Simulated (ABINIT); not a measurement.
An input for ABINIT 10.8.3 (MgO (P6_3/mmc)):

```
acell 3*1.0 Angstrom
rprim 
  3.486377862706 0.000000000024 0.000000000000
  -1.743188931373 3.019291796283 0.000000000000
  0.000000000000 0.000000000000 4.178041220000
ntypat 2
znucl 12 8
natom 4
typat 1 1 2 2
xred 
  0.666666666667 0.333333333333 0.750000000000
  0.333333333333 0.666666666667 0.250000000000
  0.666666666667 0.333333333333 0.250000000000
  0.333333333333 0.666666666667 0.750000000000
pp_dirpath "pseudos"
pseudos "Mg.upf, O.upf"
ecut 38
ngkpt 3 3 4
nshiftk 1
shiftk 0 0 0
kptopt 1
chksymbreak 0
istwfk *1
occopt 1
irdwfk 1
optdriver 4
nband 167
gwcalctyp 0
ecutsigx 38
symsigma 1
nkptgw 9
kptgw 
  0.0000000000 0.0000000000 0.0000000000
  0.3333333333 0.0000000000 0.0000000000
  0.3333333333 0.3333333333 0.0000000000
  0.0000000000 0.0000000000 0.2500000000
  0.3333333333 0.0000000000 0.2500000000
  0.3333333333 0.3333333333 0.2500000000
  0.0000000000 0.0000000000 0.5000000000
  0.3333333333 0.0000000000 0.5000000000
  0.3333333333 0.3333333333 0.5000000000
bdgw 
  11 32
  11 32
  11 32
  11 32
  11 32
  11 32
  11 32
  11 32
  11 32
ecuteps 6.6
irdscr 1
ppmodel 1
indata_prefix "in"
outdata_prefix "out"
tmpdata_prefix "tmp"
```

```sh
OMP_NUM_THREADS=1 mpirun -n 8 abinit run.abi > log
```

Q: How long will it take on 8 MPI ranks of Arm Neoverse V2, shared host, and how much memory?

It took 2.3 min; on shared hardware allow 68 s to 4.5 min. Peak host memory was 2.4 GiB.

[Paths, hosts, dates, memory and timing lines, banners, echoed tables and standing remarks are left out of the program output.]

[Logs are printed without paths, hosts, clocks, repeated set-up lines and the standing remarks that a program may print on its own settings, such as how far it seeks lower states.]

[Runs of the session that timed out or met a known fault of the program may be left out.]

[Hosts, paths, dates, database ids (printed as entryN), source tags and the programs' standing remarks are cut or masked in the printed files.]

[G0W0 gaps are taken among the corrected bands and points alone; a level outside them can change the order at an edge.]

[Where the unnamed code stands beside ABINIT at settings called matched, ABINIT's density can come from a denser mesh and the files from another edition; pairs whose starting gaps differed by over 0.03 eV were left out, so agreement reads better than it is.]
